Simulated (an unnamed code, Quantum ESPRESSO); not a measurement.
# CaTl (Pm-3m): zone-centre phonons

Aim: the zone-centre modes of CaTl (Pm-3m).

Program: Quantum ESPRESSO 7.5. Level of theory: DFT PBEsol, scalar-relativistic, plane waves, PseudoDojo norm-conserving pseudopotentials. Results are calculated unless marked as measured.

## Step 1: The starting structure

It takes space group Pm-3m (No. 221, cubic). The conventional cell has a = 3.847 Å, b = 3.847 Å, c = 3.847 Å, α = 90.00°, β = 90.00°, γ = 90.00°. Nearest to Ca lie 8 Tl at 3.33 Å. Nearest to Tl lie 8 Ca at 3.33 Å. Farther neighbours are not listed.

As a file:

```cif
data_structure
_symmetry_space_group_name_H-M 'Pm-3m'
_symmetry_Int_Tables_number 221
_cell_length_a 3.8470
_cell_length_b 3.8470
_cell_length_c 3.8470
_cell_angle_alpha 90.000
_cell_angle_beta 90.000
_cell_angle_gamma 90.000
_cell_volume 56.93
loop_
_atom_site_label
_atom_site_type_symbol
_atom_site_symmetry_multiplicity
_atom_site_Wyckoff_symbol
_atom_site_fract_x
_atom_site_fract_y
_atom_site_fract_z
_atom_site_occupancy
Ca1 Ca 1 a 0.00000 0.00000 0.00000 1
Tl1 Tl 1 b 0.50000 0.50000 0.50000 1
```

## Step 2: A first look

A cheap run with smearing and empty bands tells whether the crystal has a gap, which decides between fixed occupations and smearing later on.

The input, probe.in:

```
&CONTROL
  calculation = 'scf'
  prefix      = 'x'
  outdir      = './tmp'
  pseudo_dir  = './pseudo'
  tprnfor     = .true.
  tstress     = .true.
  verbosity   = 'high'
/
&SYSTEM
  ibrav       = 0
  nat         = 2
  ntyp        = 2
  ecutwfc     = 68.0
  occupations = 'smearing'
  smearing    = 'gaussian'
  degauss     = 0.01
/
&ELECTRONS
  conv_thr         = 1.0d-07
  mixing_beta      = 0.7
  electron_maxstep = 100
/
ATOMIC_SPECIES
 Ca     40.0780  Ca.upf
 Tl    204.3800  Tl.upf
CELL_PARAMETERS angstrom
     3.847000000    0.000000000    0.000000000
     0.000000000    3.847000000    0.000000000
     0.000000000    0.000000000    3.847000000
ATOMIC_POSITIONS crystal
 Ca     0.000000000   0.000000000   0.000000000
 Tl     0.500000000   0.500000000   0.500000000
K_POINTS automatic
 6 6 6 0 0 0
```

Command:

```sh
OMP_NUM_THREADS=1 mpirun -n 4 pw.x -nk 4 -in probe.in > probe.out
```

Output:

```text
[banners, grids, parts of the stress and lines that vanish by symmetry left out]
Program PWSCF v.7.5
     Message from routine setup:
     using ibrav=0 with symmetry is DISCOURAGED, use correct ibrav instead
[...]
kinetic-energy cutoff     =      68.0000  Ry
     charge density cutoff     =     272.0000  Ry
     scf convergence threshold =      1.0E-07
[...]
Exchange-correlation= PBESOL
                           (   1   4  10   8   0   0   0)
[...]
48 Sym. Ops., with inversion, found
[...]
(     0          1          0      )
                  (     0          0          1      )
[...]
(  0.0000000  1.0000000  0.0000000 )
                  (  0.0000000  0.0000000  1.0000000 )
[...]
(     0         -1          0      )
                  (     0          0          1      )
[...]
(     0          0          1      )
                  (     1          0          0      )
[...]
( -1.0000000  0.0000000  0.0000000 )
                  (  0.0000000  1.0000000  0.0000000 )
[...]
number of k points=    20  Gaussian smearing, width (Ry)=  0.0100
[...]
c_bands:  1 eigenvalues not converged
[...]
End of self-consistent calculation
[...]
the Fermi energy is     9.5756 ev
!    total energy              =    -198.73984907 Ry
[...]
convergence has been achieved in   6 iterations
[...]
atom    1 type  1   force =     0.00000000    0.00000000    0.00000000
     atom    2 type  2   force =     0.00000000    0.00000000    0.00000000
[...]
Total force =     0.000000     Total SCF correction =     0.000000
[...]
total   stress  (Ry/bohr**3)                   (kbar)     P=       -5.77
[...]
XML data file, charge density, pseudopotentials, collected wavefunctions

   JOB DONE.
```

The job ended after 3.8 s (4 MPI ranks of Arm Neoverse V2, shared host).

Read from the output:

```
volume per atom   : 28.47 Å³
pressure          : -0.577 GPa
gap on the k-mesh : 0 eV
```

No gap opens on this mesh, so smearing is kept; the start stands at -0.58 GPa.

## Step 3: Relaxing the cell and atoms

The harmonic expansion starts where the forces on the atoms vanish, and stress shifts the frequencies, so cell and atoms are relaxed with tight thresholds.

The input, relax.in:

```
&CONTROL
  calculation   = 'vc-relax'
  prefix        = 'x'
  outdir        = './tmp'
  pseudo_dir    = './pseudo'
  tprnfor       = .true.
  tstress       = .true.
  forc_conv_thr = 2.0d-05
  etot_conv_thr = 1.0d-07
  nstep         = 40
/
&SYSTEM
  ibrav       = 0
  nat         = 2
  ntyp        = 2
  ecutwfc     = 68.0
  occupations = 'smearing'
  smearing    = 'mv'
  degauss     = 0.02
/
&ELECTRONS
  conv_thr         = 1.0d-11
  mixing_beta      = 0.7
  electron_maxstep = 100
/
&IONS
/
&CELL
  press_conv_thr = 0.1
/
ATOMIC_SPECIES
 Ca     40.0780  Ca.upf
 Tl    204.3800  Tl.upf
CELL_PARAMETERS angstrom
     3.847000000    0.000000000    0.000000000
     0.000000000    3.847000000    0.000000000
     0.000000000    0.000000000    3.847000000
ATOMIC_POSITIONS crystal
 Ca     0.000000000   0.000000000   0.000000000
 Tl     0.500000000   0.500000000   0.500000000
K_POINTS automatic
 8 8 8 0 0 0
```

Command:

```sh
OMP_NUM_THREADS=1 mpirun -n 4 pw.x -nk 4 -in relax.in > relax.out
```

Output:

```text
[banners, grids, parts of the stress and lines that vanish by symmetry left out]
[banner, memory and clock lines left out]
Program PWSCF v.7.5

[...]
kinetic-energy cutoff     =      68.0000  Ry
     charge density cutoff     =     272.0000  Ry
     scf convergence threshold =      1.0E-11
[...]
energy convergence thresh.=      1.0E-07
     force convergence thresh. =      2.0E-05
     press convergence thresh. =      1.0E-01
     Exchange-correlation= PBESOL
                           (   1   4  10   8   0   0   0)
[...]
48 Sym. Ops., with inversion, found
[...]
number of k points=    35  Marzari-Vanderbilt smearing, width (Ry)=  0.0200
[...]
End of self-consistent calculation
[...]
the Fermi energy is     9.3868 ev
!    total energy              =    -198.73843198 Ry
[...]
convergence has been achieved in   9 iterations
[...]
atom    1 type  1   force =     0.00000000    0.00000000    0.00000000
     atom    2 type  2   force =     0.00000000    0.00000000    0.00000000
     Total force =     0.000000     Total SCF correction =     0.000000
[...]
total   stress  (Ry/bohr**3)                   (kbar)     P=       -5.80
[...]
number of bfgs steps    =   0
[...]
CELL_PARAMETERS (angstrom)
[...]
ATOMIC_POSITIONS (crystal)
Ca               0.0000000000        0.0000000000        0.0000000000
Tl               0.5000000000        0.5000000000        0.5000000000
[...]
New effective cutoffs (rho, wfc):  272.44   68.13
[...]
End of self-consistent calculation
[...]
the Fermi energy is     9.4219 ev
!    total energy              =    -198.73847285 Ry
[...]
convergence has been achieved in   7 iterations
[...]
atom    1 type  1   force =     0.00000000    0.00000000    0.00000000
     atom    2 type  2   force =     0.00000000    0.00000000    0.00000000
     Total force =     0.000000     Total SCF correction =     0.000000
[...]
total   stress  (Ry/bohr**3)                   (kbar)     P=       -4.80
[...]
number of bfgs steps    =   1
[...]
WARNING: bfgs curvature condition failed, Theta= 0.969
[...]
CELL_PARAMETERS (angstrom)
[...]
ATOMIC_POSITIONS (crystal)
Ca               0.0000000000        0.0000000000        0.0000000000
Tl               0.5000000000        0.5000000000        0.5000000000
[...]
New effective cutoffs (rho, wfc):  273.25   68.34
[...]
End of self-consistent calculation
[...]
the Fermi energy is     9.4747 ev
!    total energy              =    -198.73851945 Ry
[...]
convergence has been achieved in   8 iterations
[...]
atom    1 type  1   force =     0.00000000    0.00000000    0.00000000
     atom    2 type  2   force =     0.00000000    0.00000000    0.00000000
     Total force =     0.000000     Total SCF correction =     0.000000
[...]
total   stress  (Ry/bohr**3)                   (kbar)     P=       -3.27
[...]
number of bfgs steps    =   2
[...]
CELL_PARAMETERS (angstrom)
[...]
ATOMIC_POSITIONS (crystal)
[...]
New effective cutoffs (rho, wfc):  274.47   68.64
[...]
End of self-consistent calculation
[...]
the Fermi energy is     9.5545 ev
!    total energy              =    -198.73855571 Ry
[...]
convergence has been achieved in   9 iterations
[...]
atom    1 type  1   force =     0.00000000    0.00000000    0.00000000
     atom    2 type  2   force =     0.00000000    0.00000000    0.00000000
     Total force =     0.000000     Total SCF correction =     0.000000
[...]
total   stress  (Ry/bohr**3)                   (kbar)     P=       -0.92
[...]
number of bfgs steps    =   3
[...]
CELL_PARAMETERS (angstrom)
[...]
ATOMIC_POSITIONS (crystal)
[...]
New effective cutoffs (rho, wfc):  274.95   68.76
[...]
End of self-consistent calculation
[...]
the Fermi energy is     9.5857 ev
!    total energy              =    -198.73855874 Ry
[...]
convergence has been achieved in   8 iterations
[...]
atom    1 type  1   force =     0.00000000    0.00000000    0.00000000
     atom    2 type  2   force =     0.00000000    0.00000000    0.00000000
     Total force =     0.000000     Total SCF correction =     0.000000
[...]
total   stress  (Ry/bohr**3)                   (kbar)     P=        0.02
[...]
number of bfgs steps    =   4
[...]
small trust_radius: resetting bfgs history
[...]
CELL_PARAMETERS (angstrom)
[...]
ATOMIC_POSITIONS (crystal)
[...]
New effective cutoffs (rho, wfc):  274.94   68.76
[...]
End of self-consistent calculation
[...]
the Fermi energy is     9.5856 ev
!    total energy              =    -198.73855874 Ry
[...]
convergence has been achieved in   3 iterations
[...]
atom    1 type  1   force =     0.00000000    0.00000000    0.00000000
     atom    2 type  2   force =     0.00000000    0.00000000    0.00000000
     Total force =     0.000000     Total SCF correction =     0.000000
[...]
total   stress  (Ry/bohr**3)                   (kbar)     P=        0.01
[...]
bfgs converged in   6 scf cycles and   5 bfgs steps
[...]
End of BFGS Geometry Optimization
     Final enthalpy           =    -198.7385587357 Ry
     File ./tmp/x.bfgs deleted, as requested
[...]
CELL_PARAMETERS (angstrom)
[...]
ATOMIC_POSITIONS (crystal)
Ca               0.0000000000        0.0000000000        0.0000000000
Tl               0.5000000000        0.5000000000        0.5000000000
[...]
Final scf calculation at the relaxed structure.
[...]
kinetic-energy cutoff     =      68.0000  Ry
     charge density cutoff     =     272.0000  Ry
     scf convergence threshold =      1.0E-13
[...]
press convergence thresh. =      1.0E-01
     Exchange-correlation= PBESOL
                           (   1   4  10   8   0   0   0)
[...]
48 Sym. Ops., with inversion, found
[...]
number of k points=    35  Marzari-Vanderbilt smearing, width (Ry)=  0.0200
[...]
c_bands:  1 eigenvalues not converged
     c_bands:  2 eigenvalues not converged
     c_bands:  2 eigenvalues not converged
     c_bands:  2 eigenvalues not converged
     c_bands:  2 eigenvalues not converged
     c_bands:  2 eigenvalues not converged
     c_bands:  3 eigenvalues not converged
     c_bands:  1 eigenvalues not converged
[...]
End of self-consistent calculation
[...]
the Fermi energy is     9.5856 ev
!    total energy              =    -198.73855372 Ry
[...]
convergence has been achieved in  12 iterations
[...]
atom    1 type  1   force =     0.00000000    0.00000000    0.00000000
     atom    2 type  2   force =     0.00000000    0.00000000    0.00000000
     Total force =     0.000000     Total SCF correction =     0.000000
[...]
total   stress  (Ry/bohr**3)                   (kbar)     P=       -0.02
[...]
XML data file, charge density, pseudopotentials, collected wavefunctions
```

The job ended after 42 s (4 MPI ranks).

The steps of the relaxation:

```tsv
step	energy less that of the first step (eV)	largest force (eV/Å)	pressure (GPa)	volume (Å³)
1	0.0000	0.0000	-0.58	56.93
2	-0.0006	0.0000	-0.48	56.77
3	-0.0012	0.0000	-0.33	56.51
4	-0.0017	0.0000	-0.09	56.14
5	-0.0017	0.0000	0.00	55.99
6	-0.0017	0.0000	0.00	55.99
7	-0.0017	0.0000	0.00	55.99
```

```tsv
conventional cell, symmetrised	before	after	change
a (Å)	3.847	3.826	-0.6 %
b (Å)	3.847	3.826	-0.6 %
c (Å)	3.847	3.826	-0.6 %
volume (Å³/atom)	28.47	28.00	-1.7 %
```

The relaxed structure:

```
Ca Tl
1.0
     3.82569    0.00000    0.00000
     0.00000    3.82569    0.00000
     0.00000    0.00000    3.82569
Ca Tl
1 1
Direct
  0.00000 0.00000 0.00000
  0.50000 0.50000 0.50000
```

The last row of the table of steps is pw.x's closing run on a basis chosen anew for the final cell, so its energy can jump.

Read from the output:

```yaml
volume_per_atom: 28.00 Å³
pressure: -0.002 GPa
```

The volume changes by -1.7 % from the cell with which this run began.

## Step 4: Self-consistent run for the response

The response is built on this ground state, so it is converged far tighter than an energy would need. Smearing stays on, as the first look found no gap above 0.3 eV.

The input, scf.in:

```
&CONTROL
  calculation = 'scf'
  prefix      = 'x'
  outdir      = './tmp'
  pseudo_dir  = './pseudo'
  tprnfor     = .true.
  tstress     = .true.
/
&SYSTEM
  ibrav       = 0
  nat         = 2
  ntyp        = 2
  ecutwfc     = 68.0
  occupations = 'smearing'
  smearing    = 'mv'
  degauss     = 0.02
/
&ELECTRONS
  conv_thr         = 1.0d-12
  mixing_beta      = 0.7
  electron_maxstep = 100
/
ATOMIC_SPECIES
 Ca     40.0780  Ca.upf
 Tl    204.3800  Tl.upf
CELL_PARAMETERS angstrom
     3.825690237    0.000000000    0.000000000
     0.000000000    3.825690237    0.000000000
     0.000000000    0.000000000    3.825690237
ATOMIC_POSITIONS crystal
 Ca     0.000000000   0.000000000   0.000000000
 Tl     0.500000000   0.500000000   0.500000000
K_POINTS automatic
 8 8 8 0 0 0
```

Command:

```sh
OMP_NUM_THREADS=1 mpirun -n 4 pw.x -nk 4 -in scf.in > scf.out
```

Output:

```text
[banners, grids, parts of the stress and lines that vanish by symmetry left out]
[banner, memory and clock lines left out]
Program PWSCF v.7.5

[...]
kinetic-energy cutoff     =      68.0000  Ry
     charge density cutoff     =     272.0000  Ry
     scf convergence threshold =      1.0E-12
[...]
Exchange-correlation= PBESOL
                           (   1   4  10   8   0   0   0)
[...]
48 Sym. Ops., with inversion, found
[...]
number of k points=    35  Marzari-Vanderbilt smearing, width (Ry)=  0.0200
[...]
End of self-consistent calculation
[...]
the Fermi energy is     9.5856 ev
!    total energy              =    -198.73855372 Ry
[...]
convergence has been achieved in  10 iterations
[...]
atom    1 type  1   force =     0.00000000    0.00000000    0.00000000
     atom    2 type  2   force =     0.00000000    0.00000000    0.00000000
     Total force =     0.000000     Total SCF correction =     0.000000
[...]
total   stress  (Ry/bohr**3)                   (kbar)     P=       -0.02
[...]
XML data file, charge density, pseudopotentials, collected wavefunctions
```

Run time: 8.5 s. Hardware: 4 MPI ranks.

The cell stands at -0.002 GPa, close enough for phonons.

(Part 1 of 2 ends here.)

[Host names and launcher messages were left out of these logs when they were recorded.]

[Logs are printed without paths, hosts, clocks, repeated set-up lines and the standing remarks that a program may print on its own settings, such as how far it seeks lower states.]

[Hosts, paths, dates, database ids (printed as entryN), source tags and the programs' standing remarks are cut or masked in the printed files.]
